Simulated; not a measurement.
# Cs2CeCl6 (P-3m1): V_Cs, q = +1

Aim: the structure, spin and electronic states of V_Cs in Cs2CeCl6 (P-3m1) with charge +1. The model is a cell of 54 host atoms with 1 Cs taken out.

Method: plane-wave PAW DFT, PBEsol+U (5 eV) and PBE0; relaxation and single points of a defect supercell at fixed charge in a uniform background.

In doubt: a part-filled 4f shell, where there is one, can sit in one of many states, so energies may not be the lowest and differences between runs may mislead; derivatives with an open 4f shell can jump between states, which bears on forces and vibrations.

## Step 1: Starting point

The cell holds 53 atoms: 11 Cs, 6 Ce and 36 Cl. Its edges and angles: a = 12.867 Å, b = 12.867 Å, c = 12.031 Å, α = 90.0°, β = 90.0°, γ = 120.0°. It derives from Cs2CeCl6 (space group P-3m1). Nearest the centre at fractional (0.667, 0.667, 0.368): Cl20 at 3.66 Å, Cl25 at 3.66 Å, Cl23 at 3.66 Å, Cl47 at 3.69 Å, Cl52 at 3.69 Å, Cl50 at 3.69 Å, Cl17 at 3.72 Å, Cl12 at 3.72 Å. The cell carries charge +1.

Structure file:

```xyz
53
Lattice="11.1430 6.4334 0.0000 -11.1430 6.4334 0.0000 0.0000 0.0000 12.0314" Properties=species:S:1:pos:R:3 pbc="T T T"
Cs   -7.4286    4.2889    1.5885
Cs    0.0000    4.2889    1.5885
Cs    7.4286    4.2889    1.5885
Cs   -3.7143    2.1445    4.4272
Cs    3.7143    2.1445    4.4272
Ce    0.0000    0.0000    0.0000
Ce   -3.7143    6.4334    0.0000
Ce    3.7143    6.4334    0.0000
Cl    0.0000    2.1776    4.5753
Cl   -3.7143    8.6110    4.5753
Cl    3.7143    8.6110    4.5753
Cl   -9.2571    5.3446    4.5753
Cl   -1.8284    5.3446    4.5753
Cl    5.6002    5.3446    4.5753
Cl   -5.6002    5.3446    4.5753
Cl    1.8284    5.3446    4.5753
Cl    9.2571    5.3446    4.5753
Cl   -3.7143    4.2558    1.4404
Cl    3.7143    4.2558    1.4404
Cl    0.0000   10.6892    1.4404
Cl   -1.8859    1.0888    1.4404
Cl   -5.6002    7.5222    1.4404
Cl    1.8284    7.5222    1.4404
Cl    1.8859    1.0888    1.4404
Cl   -1.8284    7.5222    1.4404
Cl    5.6002    7.5222    1.4404
Cs   -7.4286    4.2889    7.6042
Cs    0.0000    4.2889    7.6042
Cs    7.4286    4.2889    7.6042
Cs   -3.7143    2.1445   10.4429
Cs    3.7143    2.1445   10.4429
Cs    0.0000    8.5778   10.4429
Ce    0.0000    0.0000    6.0157
Ce   -3.7143    6.4334    6.0157
Ce    3.7143    6.4334    6.0157
Cl    0.0000    2.1776   10.5910
Cl   -3.7143    8.6110   10.5910
Cl    3.7143    8.6110   10.5910
Cl   -9.2571    5.3446   10.5910
Cl   -1.8284    5.3446   10.5910
Cl    5.6002    5.3446   10.5910
Cl   -5.6002    5.3446   10.5910
Cl    1.8284    5.3446   10.5910
Cl    9.2571    5.3446   10.5910
Cl   -3.7143    4.2558    7.4561
Cl    3.7143    4.2558    7.4561
Cl    0.0000   10.6892    7.4561
Cl   -1.8859    1.0888    7.4561
Cl   -5.6002    7.5222    7.4561
Cl    1.8284    7.5222    7.4561
Cl    1.8859    1.0888    7.4561
Cl   -1.8284    7.5222    7.4561
Cl    5.6002    7.5222    7.4561
```

Screening for the image-charge correction: ε∞ = (3.27, 3.27, 3.08), ε0 = (9.02, 9.02, 7.33), from a response run on this crystal (DFPT, PBEsol+U) at that run's own cell.

The cell's shortest repeat is 12.0 Å.

Spin is on, and the cell's moment is fixed at 2 μB.

## Step 2: Relaxation, PBEsol+U (5 eV)

Each atom starts 0.05 Å or so off its site in a random direction: a symmetric start keeps its symmetry, and would miss off-centre moves and Jahn–Teller distortions. Forces are taken at the zone centre alone. The cell holds 1 electron fewer than the neutral one, with a uniform background that keeps it neutral on the whole. The moment is locked at 2 μB to get this spin state; other moments, where tried, are runs of their own.

A first try with fixed occupations did not converge (100 cycles in all, 2 min). This run has a Fermi–Dirac width of 0.01 eV.

Contents of qp1_M2.relax_smeared/input.yaml:

```yaml
crystal:
  lattice:
    - [11.14295286, 6.43338689, 0.0]
    - [-11.1429529, 6.4333868, 0.0]
    - [0.0, 0.0, 6.01569771]
  atoms:
    - { symbol: Cs, position: [0.0, 0.666667, 0.264066] }
    - { symbol: Cs, position: [0.333333, 0.333333, 0.264066] }
    - { symbol: Cs, position: [0.666667, 0.0, 0.264066] }
    - { symbol: Cs, position: [0.0, 0.333333, 0.735934] }
    - { symbol: Cs, position: [0.333333, 0.0, 0.735934] }
    - { symbol: Cs, position: [0.666667, 0.666667, 0.735934] }
    - { symbol: Ce, position: [0.0, 0.0, 0.0] }
    - { symbol: Ce, position: [0.333333, 0.666667, 0.0] }
    - { symbol: Ce, position: [0.666667, 0.333333, 0.0] }
    - { symbol: Cl, position: [0.169244, 0.169244, 0.760562] }
    - { symbol: Cl, position: [0.502577, 0.83591, 0.760562] }
    - { symbol: Cl, position: [0.83591, 0.502577, 0.760562] }
    - { symbol: Cl, position: [0.0, 0.830756, 0.760562] }
    - { symbol: Cl, position: [0.333333, 0.497423, 0.760562] }
    - { symbol: Cl, position: [0.666667, 0.16409, 0.760562] }
    - { symbol: Cl, position: [0.16409, 0.666667, 0.760562] }
    - { symbol: Cl, position: [0.497423, 0.333333, 0.760562] }
    - { symbol: Cl, position: [0.830756, 0.0, 0.760562] }
    - { symbol: Cl, position: [0.16409, 0.497423, 0.239438] }
    - { symbol: Cl, position: [0.497423, 0.16409, 0.239438] }
    - { symbol: Cl, position: [0.830756, 0.830756, 0.239438] }
    - { symbol: Cl, position: [0.0, 0.169244, 0.239438] }
    - { symbol: Cl, position: [0.333333, 0.83591, 0.239438] }
    - { symbol: Cl, position: [0.666667, 0.502577, 0.239438] }
    - { symbol: Cl, position: [0.169244, 0.0, 0.239438] }
    - { symbol: Cl, position: [0.502577, 0.666667, 0.239438] }
    - { symbol: Cl, position: [0.83591, 0.333333, 0.239438] }
  supercell: [1, 1, 2]
  defects: [{ vacancy: 5 }]
total_charge: 1
basis:
  ecutwfc: 420
  xc_grid: 2
hamiltonian:
  xc: pbesol
  hubbard:
    sites: [{ species: Ce, l: f, u_eff: 5.0 }]
    projectors: ortho-atomic
  pseudopotentials: { kind: paw, paw: { folder: soft_1 }, xc_functional: pbe }
kpoints:
  mp_grid: { grid: [1, 1, 1] }
magnetization:
  spin_polarized: true
  initial_magnetization: 2
  spin_locking: { lock_magnetization: hard }
scf:
  occupations: { method: fermi_dirac, width: 0.01 }
  max_iter: 100
output:
  forces: true
  charged_corrections:
    epsilon: [3.27, 3.27, 3.08]
    static_epsilon: [9.02, 9.02, 7.33]
    defect_position: [0.666667, 0.666667, 0.367967]
relax:
  f_tol: 0.02
  max_steps: 60
  random_displacement: { amplitude: 0.05, seed: 1804 }
checkpoint:
  write: "../qp1_M2.relax_smeared.run"
  compress: false
  write_wavefunctions: true
  write_every: 100000
```

The run is started by

```sh
dft run input.yaml --threads 4 --pin off --max-ram 17899MiB --backend cpu --events-out ev --progress --plain --runs-dir out
```

Numbers of over 12 decimals in the logs are rounded to 6 here.

The log of the run:

```text
[... repeated set-up lines and file paths are left out, and long positions are rounded to six places ...]
Warning: where an SCF of this run starts from atoms to list the orders of its open shells, Ce (sites 5, 6, 7, 32, 33, 34, from 0) starts with 0.96 μB on its 4f shell, in the place of the 0.04 μB that the deck gives it: an open f shell starts with all that it [...]
Engine: dft, aarch64-unknown-linux-gnu
Pseudopotentials: kind: paw
Pseudopotential: Cs, paw, valence charge 9, recommended cutoff 420 eV (normal), soft_1/Cs.paw
Pseudopotential: Ce, paw, valence charge 12, recommended cutoff 420 eV (normal), soft_1/Ce.paw
Pseudopotential: Cl, paw, valence charge 7, recommended cutoff 420 eV (normal), soft_1/Cl.paw
Functional definition: PBEsol
  exchange = pbesol_x
  correlation = pbesol_c
Crystal: 53 atoms, lattice volume = 1724.988 Å³
Basis set: ecut = 420 eV, 33845 PW (Γ), exchange–correlation on 180×180×162 points (8 copies of the dense FFT grid, shifted against one another)
Bands: 265, of which v1, the nominal top of the filled ones, is band 211 counted from 1 (210 counted from 0)
Symmetry: 1 space group operations
k-points: 1
Non-local potential: Cs, projectors of the file, l = 0: 3, l = 1: 2, l = 2: 2, l = 3: 2
Non-local potential: Ce, projectors of the file, l = 0: 3, l = 1: 2, l = 2: 2, l = 3: 3
Non-local potential: Cl, projectors of the file, l = 0: 2, l = 1: 2, l = 2: 1
PAW form: soft (Blöchl's): semilocal exchange-correlation on the pseudo side does not see the compensation charge
PAW frozen core: Cs, regenerated for the run's functional, and the local potential with it (the file was generated under x = pbe(κ = 0.804, μ = 0.219515), c = pbe(β = 0.066725))
PAW frozen core: Ce, regenerated for the run's functional, and the local potential with it (the file was generated under x = pbe(κ = 0.804, μ = 0.219515), c = pbe(β = 0.066725))
PAW frozen core: Cl, regenerated for the run's functional, and the local potential with it (the file was generated under x = pbe(κ = 0.804, μ = 0.219515), c = pbe(β = 0.066725))
PAW one-centre angular grid: Cs, 194 points (default); XC on 64 Gauss nodes
PAW one-centre angular grid: Ce, 590 points (default); XC on 64 Gauss nodes
PAW one-centre angular grid: Cl, 110 points (default); XC on 64 Gauss nodes
Initial density: superposition of atomic densities (chi_scale 0.1, normalization cell, long waves kept (reshape's long-wave potential 0.27 eV rms))
Starting moments: Σ|m| = 2 μB on 53 of 53 sites
Initial wavefunctions: pseudopotential atomic-orbital guess
Functional: x = pbesol(κ = 0.804, μ = 0.123457), c = pbesol(β = 0.046)
SCF iter   1: F=—  HF=-138665.635399 eV  |F-HF|=—  |Δ(HF+E_count)|=         —  Δρ=3.10e-2 (↑2.57e-2 ↓3.10e-2)  dr2=1.23e2  dr2_m=3.79e0  M=2.000 μB ∫|m|=3.884 μB  β_m=0.30  ethr=3.10e-3  ⟨swp⟩=6.0  Hψ=2177  notcnv=0  defer=5
preconditioner: auto → Kerker (q_TF=auto, 2.158 Å⁻¹)  [metal: Δε(μ)=0.016 eV  Ē_g=7.103 eV  σ=0.010 eV  W_gap=0.39  n_scr=278 (ndim 8)  ℏωp=16.8 eV  f_vac=0.019  D(μ)=42.52/eV (n_scr^D=278)]
spin=Collinear: Kerker preconditioning applied to the charge; magnetization (m = ρ↑ − ρ↓) channel mixes plain (no charge-response kernel on spin).
SCF iter   2: F=—  HF=-138650.856956 eV  |F-HF|=—  |Δ(HF+E_count)|=    1.48e1  Δρ=2.04e-2 (↑1.78e-2 ↓2.04e-2)  dr2=5.29e1  dr2_m=2.26e0  M=2.000 μB ∫|m|=3.415 μB  β_m=0.57  ethr=3.10e-3  ⟨swp⟩=3.0  Hψ=911  notcnv=0  defer=64
SCF iter   3: F=—  HF=-138638.749064 eV  |F-HF|=—  |Δ(HF+E_count)|=    1.21e1  Δρ=7.60e-3 (↑5.58e-3 ↓7.60e-3)  dr2=8.72e0  dr2_m=2.54e-1  M=2.000 μB ∫|m|=2.788 μB  β_m=0.68  ethr=3.10e-3  ⟨swp⟩=5.0  Hψ=1340  notcnv=0  defer=64
SCF iter   4: F=—  HF=-138638.370402 eV  |F-HF|=—  |Δ(HF+E_count)|=   3.79e-1  Δρ=8.54e-3 (↑3.59e-3 ↓8.54e-3)  dr2=7.34e0  dr2_m=2.52e-1  M=2.000 μB ∫|m|=2.507 μB  β_m=0.66  ethr=2.07e-3  ⟨swp⟩=3.0  Hψ=845  notcnv=0  defer=63
SCF iter   5: F=—  HF=-138638.247514 eV  |F-HF|=—  |Δ(HF+E_count)|=   1.23e-1  Δρ=6.30e-3 (↑2.47e-3 ↓6.30e-3)  dr2=4.32e0  dr2_m=1.38e-1  M=2.000 μB ∫|m|=2.296 μB  β_m=0.71  ethr=1.74e-3  ⟨swp⟩=4.0  Hψ=776  notcnv=0  defer=63
SCF iter   6: F=—  HF=-138638.236088 eV  |F-HF|=—  |Δ(HF+E_count)|=   1.14e-2  Δρ=5.30e-3 (↑1.92e-3 ↓5.30e-3)  dr2=2.64e0  dr2_m=9.64e-2  M=2.000 μB ∫|m|=2.231 μB  β_m=0.68  ethr=1.02e-3  ⟨swp⟩=2.5  Hψ=646  notcnv=0  defer=71
SCF iter   7: F=—  HF=-138638.108621 eV  |F-HF|=—  |Δ(HF+E_count)|=   1.27e-1  Δρ=3.47e-3 (↑1.16e-3 ↓3.47e-3)  dr2=1.03e0  dr2_m=4.17e-2  M=2.000 μB ∫|m|=2.250 μB  β_m=0.65  ethr=6.25e-4  ⟨swp⟩=8.0  Hψ=1035  notcnv=0  defer=72
SCF iter   8: F=—  HF=-138637.961076 eV  |F-HF|=—  |Δ(HF+E_count)|=   1.48e-1  Δρ=1.66e-3 (↑8.10e-4 ↓1.66e-3)  dr2=3.62e-1  dr2_m=9.21e-3  M=2.000 μB ∫|m|=2.304 μB  β_m=0.76  ethr=2.44e-4  ⟨swp⟩=5.5  Hψ=1058  notcnv=0  defer=62
SCF iter   9: F=—  HF=-138637.977190 eV  |F-HF|=—  |Δ(HF+E_count)|=   1.61e-2  Δρ=2.17e-3 (↑6.94e-4 ↓2.17e-3)  dr2=4.17e-1  dr2_m=1.58e-2  M=2.000 μB ∫|m|=2.346 μB  β_m=0.70  ethr=8.59e-5  ⟨swp⟩=4.5  Hψ=738  notcnv=0  defer=63
SCF iter  10: F=—  HF=-138637.973286 eV  |F-HF|=—  |Δ(HF+E_count)|=   3.90e-3  Δρ=6.78e-4 (↑5.38e-4 ↓6.78e-4)  dr2=1.15e-1  dr2_m=1.20e-3  M=2.000 μB ∫|m|=2.351 μB  β_m=0.85  ethr=8.59e-5  ⟨swp⟩=4.0  Hψ=582  notcnv=0  defer=62
SCF iter  11: F=—  HF=-138638.002907 eV  |F-HF|=—  |Δ(HF+E_count)|=   2.96e-2  Δρ=8.81e-4 (↑3.11e-4 ↓8.81e-4)  dr2=8.46e-2  dr2_m=2.54e-3  M=2.000 μB ∫|m|=2.357 μB  β_m=0.79  ethr=2.73e-5  ⟨swp⟩=6.0  Hψ=1071  notcnv=0  defer=62
SCF iter  12: F=—  HF=-138638.006504 eV  |F-HF|=—  |Δ(HF+E_count)|=   3.60e-3  Δρ=3.65e-4 (↑1.86e-4 ↓3.65e-4)  dr2=1.94e-2  dr2_m=4.19e-4  M=2.000 μB ∫|m|=2.359 μB  β_m=0.86  ethr=2.00e-5  ⟨swp⟩=4.0  Hψ=652  notcnv=0  defer=68
SCF iter  13: F=—  HF=-138638.011462 eV  |F-HF|=—  |Δ(HF+E_count)|=   4.96e-3  Δρ=6.02e-4 (↑1.28e-4 ↓6.02e-4)  dr2=2.23e-2  dr2_m=1.30e-3  M=2.000 μB ∫|m|=2.345 μB  β_m=0.73  ethr=4.60e-6  ⟨swp⟩=4.0  Hψ=817  notcnv=0  defer=68
SCF iter  14: F=—  HF=-138638.012345 eV  |F-HF|=—  |Δ(HF+E_count)|=   8.84e-4  Δρ=2.68e-4 (↑1.03e-4 ↓2.68e-4)  dr2=5.68e-3  dr2_m=2.26e-4  M=2.000 μB ∫|m|=2.343 μB  β_m=0.77  ethr=4.60e-6  ⟨swp⟩=7.0  Hψ=619  notcnv=0  defer=67
SCF iter  15: F=—  HF=-138638.014218 eV  |F-HF|=—  |Δ(HF+E_count)|=   1.87e-3  Δρ=1.80e-4 (↑5.79e-5 ↓1.80e-4)  dr2=2.77e-3  dr2_m=1.04e-4  M=2.000 μB ∫|m|=2.337 μB  β_m=0.75  ethr=1.35e-6  ⟨swp⟩=2.0  Hψ=886  notcnv=0  defer=66
[...]
SCF iter   7: F=—  HF=-138638.308220 eV  |F-HF|=—  |Δ(HF+E_count)|=   3.69e-6  Δρ=1.16e-5 (↑1.02e-5 ↓1.16e-5)  dr2=4.40e-5  dr2_m=2.76e-7  M=2.000 μB ∫|m|=2.345 μB  β_m=0.85  ethr=3.76e-8  ⟨swp⟩=1.5  Hψ=531  notcnv=0  defer=22
SCF iter   8: F=—  HF=-138638.308219 eV  |F-HF|=—  |Δ(HF+E_count)|=   8.06e-7  Δρ=1.07e-5 (↑6.52e-6 ↓1.07e-5)  dr2=1.23e-5  dr2_m=3.18e-7  M=2.000 μB ∫|m|=2.344 μB  β_m=0.87  ethr=1.04e-8  ⟨swp⟩=2.0  Hψ=744  notcnv=0  defer=22
SCF iter   9: F=—  HF=-138638.308217 eV  |F-HF|=—  |Δ(HF+E_count)|=   2.32e-6  Δρ=6.23e-6 (↑3.17e-6 ↓6.23e-6)  dr2=6.73e-6  dr2_m=1.27e-7  M=2.000 μB ∫|m|=2.345 μB  β_m=0.94  ethr=2.91e-9  ⟨swp⟩=2.0  Hψ=800  notcnv=0  defer=22
SCF iter  10: F=—  HF=-138638.308215 eV  |F-HF|=—  |Δ(HF+E_count)|=   1.63e-6  Δρ=5.89e-6 (↑2.61e-6 ↓5.89e-6)  dr2=3.83e-6  dr2_m=1.01e-7  M=2.000 μB ∫|m|=2.345 μB  β_m=0.92  ethr=1.59e-9  ⟨swp⟩=2.0  Hψ=651  notcnv=0  defer=22
SCF iter  11: F=—  HF=-138638.308214 eV  |F-HF|=—  |Δ(HF+E_count)|=   1.12e-6  Δρ=5.06e-6 (↑1.38e-6 ↓5.06e-6)  dr2=1.53e-6  dr2_m=9.25e-8  M=2.000 μB ∫|m|=2.345 μB  β_m=0.82  ethr=9.08e-10  ⟨swp⟩=2.0  Hψ=740  notcnv=0  defer=22
SCF iter  12: F=—  HF=-138638.308214 eV  |F-HF|=—  |Δ(HF+E_count)|=   2.68e-7  Δρ=2.17e-6 (↑9.01e-7 ↓2.17e-6)  dr2=4.15e-7  dr2_m=1.51e-8  M=2.000 μB ∫|m|=2.345 μB  β_m=0.82  ethr=3.63e-10  ⟨swp⟩=2.5  Hψ=802  notcnv=0  defer=22
SCF iter  13: F=—  HF=-138638.308214 eV  |F-HF|=—  |Δ(HF+E_count)|=   6.16e-8  Δρ=8.95e-7 (↑5.06e-7 ↓8.95e-7)  dr2=1.42e-7  dr2_m=2.14e-9  M=2.000 μB ∫|m|=2.345 μB  β_m=0.91  ethr=9.83e-11  ⟨swp⟩=2.0  Hψ=608  notcnv=0  defer=22
SCF iter  14: F=—  HF=-138638.308214 eV  |F-HF|=—  |Δ(HF+E_count)|=   1.85e-8  Δρ=8.11e-7 (↑3.02e-7 ↓8.11e-7)  dr2=7.89e-8  dr2_m=1.99e-9  M=2.000 μB ∫|m|=2.345 μB  β_m=0.93  ethr=3.37e-11  ⟨swp⟩=2.0  Hψ=808  notcnv=0  defer=22
SCF iter  15: F=-138638.308214 eV  HF=-138638.308214 eV  |F-HF|=3.17e-8  |Δ(HF+E_count)|=   9.23e-9  Δρ=6.40e-7 (↑2.95e-7 ↓6.40e-7)  dr2=3.56e-8  dr2_m=1.28e-9  M=2.000 μB ∫|m|=2.345 μB  ethr=1.87e-11  ⟨swp⟩=2.0  Hψ=1849  notcnv=0
the starting moments were not kept: 6 of 53 ended reversed and 0 kept their direction, counting a site from 0.1 of the cell's largest site moment. [...]
SCF 4 converged in 15 iterations: F = -138638.308214 eV  dr2 = 3.56e-8
relax step   4: F+E_penalty+E_count = -138638.30821357 eV  Δ(F+E_penalty+E_count) = -3.135e-3 eV  max|allowed force component| = 1.061e-2 eV/Å  Δτ_max = 0.0311 Å  (15 SCF iters, accepted)
NSCF: frozen V_eff on 1 k-points
the band table was solved once a step of the walk had ended and its energy, with any forces and stress, was formed, with the checks that follow a solve (1366 applications of the Hamiltonian). They found nothing against the state; [...]
SCF converged after 15 iterations
Stability checked in part: among states of this total moment the steps that led to this state did not find it unstable. No probe was made; neither looks for a lower state of another moment (fixed_total_moment; see scf.lower_state_search)
Magnetization: 2.0000 μB (212.0000 up, 210.0000 down)
Absolute magnetization: 2.3445 μB (∫|ρ↑−ρ↓|, with the PAW one-centre terms)
Spin contamination: 0.0026 ħ² per cell (⟨S²⟩ above its minimum at these occupations)
Per-site moments (μB) at R_I (Å): [(-0.000236266, 1.483282), (-0.000233833, 1.481561), (-0.000235518, 1.481832), [... 50 left out ...]
Free energy (F): -138638.308214 eV
Harris-Foulkes:  -138638.308214 eV  (|F-HF|=3.17e-8)
Internal energy: -138638.293920 eV  (E = F + TS)
E sigma→0 (E₀):  -138638.301067 eV
Entropy (-TS):   -0.014294 eV (-0.270 meV/atom)
Fermi energy:    1.991816 (↑ 3.025800, ↓ 1.991571) eV
--- Per-component energies (eV) ---
  E_band       = -2042.072268
  E_kinetic    = 8505.884138
  E_local      = -16899.257205  (includes V_loc(G=0)·N_el)
  E_nonlocal   = 1956.160510
  E_hartree    = 5894.107980
  E_xc         = -6668.354432
  E_vxc        = -6724.269224  (∫ρ·V_xc dr)
  E_hubbard    = 10.918665  (on-site DFT+U / exact-exchange correction)
  E_vhub       = 9.839060  (the Hubbard potential's part of the band-sum identity)
  E_paw        = -110726.246191  (= ΣΔE_a)
  E_vpaw       = -678.651666  (= ΣTr[D̂ρ^β])
  E_aug_tail   = 0.003960  (compensation charges beyond the density's cutoff)
  E_ewald      = -20717.275806
  E_core_change = 5.764461  (= ΣΔE_core)
  E_smearing   = -0.014294  (= −TS)
  E_closure    = 0.000000  (closes the sum)
  E_deformation_potential = 10.933348  (in the stress; not in F)
  Σ components = -138638.308214   (vs F -138638.308214, Δ=0.00e0)
--- Forces (eV/Å), atoms counted from 1 ---
  atom   1  Cs     0.00009686    -0.00185064     0.00117405
  atom   2  Cs     0.00022556     0.00131788     0.00078197
  [... 7 atoms left out ...]
  atom  10  Cl    -0.00304994    -0.00349712     0.00058863
  atom  11  Cl     0.00292875    -0.00189991     0.00082524
  atom  12  Cl    -0.00143456     0.00298055     0.00029733
  [... 4 atoms left out ...]
  atom  17  Cl     0.00368940     0.00377303     0.00065709
  [... 2 atoms left out ...]
  atom  20  Cl    -0.00083633     0.00078731     0.00143172
  [... 2 atoms left out ...]
  atom  23  Cl    -0.00004414    -0.00023758     0.00029681
  [... 1 atom left out ...]
  atom  25  Cl     0.00093513     0.00035818     0.00342883
  [... 21 atoms left out ...]
  atom  47  Cl     0.00038901     0.00514372    -0.00004325
  [... 2 atoms left out ...]
  atom  50  Cl     0.00570504    -0.00235855    -0.00165738
  [... 1 atom left out ...]
  atom  52  Cl    -0.00502556    -0.00340429    -0.00310397
  [... 1 atom left out ...]
  max |Σ_I F_I| component: 4.13e-5 eV/Å
--- Charged-cell corrections in eV (Makov–Payne, q = +1.000 e, ε = [9.020, 9.020, 7.330]) ---
  F (periodic)     = -138638.308214  (uncorrected; the corrections below are reported, never added to it)
  E_corr1          = +0.203193  (monopole, q²α_M/2ε̄L, of the cell on which ε is isotropic)
  F Makov-Payne    = -138638.105020  (F + E_corr1; no measured alignment; for a localised charge, not one spread in a band: unchecked)
  no potential alignment in this run, which stands beside a crystal: run the host's input off dft write-host-input, and read the two finished runs by dft place-levels (neither reads a slab, a wire or a sheet, whose cell leaves a vacuum)
--- Band table (eV) ---
  k-point 0 ↑: bands = ["-31.8761", "-31.8759", "-31.8757", "-31.8541", [... 257 left out ...] "7.0598", "7.0600", "7.0665", "7.0975"]
  k-point 0 ↓: bands = ["-31.8890", "-31.8889", "-31.8885", "-31.8629", [... 257 left out ...] "7.0649", "7.0651", "7.0715", "7.0999"]
Occupation matrices written to <dir>
--- The result so far, ahead of a search for a lower minimum behind the relaxation; the run's own can be another ---
--- Relaxed structure (4 steps of the walk, 4 accepted, 0 SCFs on fresh bases) ---
  F+E_penalty+E_count = -138638.30821357 eV   max|allowed force component| = 1.061e-2 eV/Å
  atoms:
    - { symbol: Cs, position: [-0.004843, 0.667170, 0.135245] }
    - { symbol: Cs, position: [0.339050, 0.339143, 0.135287] }
    [... 7 atoms left out ...]
    - { symbol: Cl, position: [0.501536, 0.842291, 0.380903] }
    - { symbol: Cl, position: [0.842130, 0.501473, 0.380647] }
    - { symbol: Cl, position: [0.007705, 0.832559, 0.380670] }
    [... 4 atoms left out ...]
    - { symbol: Cl, position: [0.832177, 0.008087, 0.380709] }
    [... 2 atoms left out ...]
    - { symbol: Cl, position: [0.832968, 0.832717, 0.117154] }
    [... 2 atoms left out ...]
    - { symbol: Cl, position: [0.667167, 0.501166, 0.117398] }
    [... 1 atom left out ...]
    - { symbol: Cl, position: [0.501399, 0.666911, 0.116775] }
    [... 21 atoms left out ...]
    - { symbol: Cl, position: [0.832185, 0.832711, 0.624941] }
    [... 2 atoms left out ...]
    - { symbol: Cl, position: [0.666515, 0.501060, 0.625158] }
    [... 1 atom left out ...]
    - { symbol: Cl, position: [0.500919, 0.667160, 0.625738] }
    [... 54 atoms left out ...]
```

Elapsed: 3.5 min, on 4 threads of Arm Neoverse V2, shared host; peak memory 2.9 GiB.

(Part 1 of 3 ends here.)

[Logs are printed without paths, hosts, clocks, repeated set-up lines and the standing remarks that a program may print on its own settings, such as how far it seeks lower states.]

[Hosts, paths, dates, database ids (printed as entryN), source tags and the programs' standing remarks are cut or masked in the printed files.]

[A defect's name tells the site on which it was built; relaxed atoms can leave that site.]

[For some hosts the program warned that the k-mesh of the response run may be too coarse for force constants and the static dielectric constant; such warnings are not shown here.]
